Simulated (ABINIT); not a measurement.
### CsLiMoO4 (F-43m): modes at Γ and the response to a field

The structure is cubic, space group F-43m (No. 216). Conventional cell: a = 8.252 Å, b = 8.252 Å, c = 8.252 Å, α = 90.00°, β = 90.00°, γ = 90.00°. Cs has 12 O at 3.43 Å nearest. Li has 4 O at 1.82 Å nearest. Nearest to Mo lie 4 O at 1.75 Å. Nearest to O lie 1 Mo at 1.75 Å and 1 Li at 1.82 Å and 3 Cs at 3.43 Å. Farther neighbours and most contacts between anions are not listed.

- method: DFT LDA, scalar-relativistic, plane waves, PseudoDojo norm-conserving pseudopotentials
- program: ABINIT 10.8.3
- settings of one run: cutoff 36 Ha, 3×3×3 k-mesh, nonlocal form spherical harmonics, fixed occupations, q point (0, 0, 0), field response on, tolvrs 1.00e-10
- notes: These are harmonic frequencies at zero temperature: anharmonic shifts and linewidths and thermal expansion are left out. Spin-orbit coupling is left out, which can matter for the heavy elements here. The structure comes from a database and need not be the phase that is stable at ambient conditions.
- space group after relaxation: F-43m
- volume per atom: 20.1 Å³
- highest optical zone-centre mode (no LO-TO term): 974.1 cm⁻¹
- lowest optical zone-centre mode: -95.2 cm⁻¹
- highest mode moved by the LO-TO term: 963.4 cm⁻¹
- mean high-frequency dielectric constant: 2.66
- largest Born charge in size (third of the trace): 3.30 e
- imaginary optical modes at the zone centre (no q mesh in this session): yes

At the LDA level the optical modes of CsLiMoO4 (F-43m) at the zone centre (no LO-TO term) run from 95i to 974 cm⁻¹, so the structure is a saddle point, with 3 modes beyond 10i cm⁻¹ there. The base run prints -0.61 GPa, mostly the error of a finite basis; the relaxation, with a smoothed and higher cutoff, had brought the cell to rest.

Measured cost of this study's runs, whether or not they are used above (ABINIT, LDA, CsLiMoO4, 7 atoms), on shared hosts:

| run | k-mesh | cutoff | hardware | runs | wall time |
| --- | --- | --- | --- | --- | --- |
| single point | 4×4×4 | 36 Ha | 4 MPI ranks of Arm Neoverse V2 | 1 | 36 s |
| relax cell and atoms | 4×4×4 | 44 Ha | 4 MPI ranks of Arm Neoverse V2 | 1 | 7.5 min |
| single point | 3×3×3 | 36 Ha | 4 MPI ranks of Arm Neoverse V2 | 1 | 40 s |
| non-self-consistent bands | 4×4×4 | 36 Ha | 4 MPI ranks of Arm Neoverse V2 | 1 | 29 s |
| zone-centre linear response | 3×3×3 | 36 Ha | 4 MPI ranks of Arm Neoverse V2 | 1 | 31 min |
| zone-centre analysis | 3×3×3 | 36 Ha | 1 thread of Arm Neoverse V2 | 2 | 0.51 to 0.52 s each |

Each time is that of one step. Some steps read the files of earlier runs, which need not all be listed here.

[Hosts, paths, dates, database ids (printed as entryN), source tags and the programs' standing remarks are cut or masked in the printed files.]
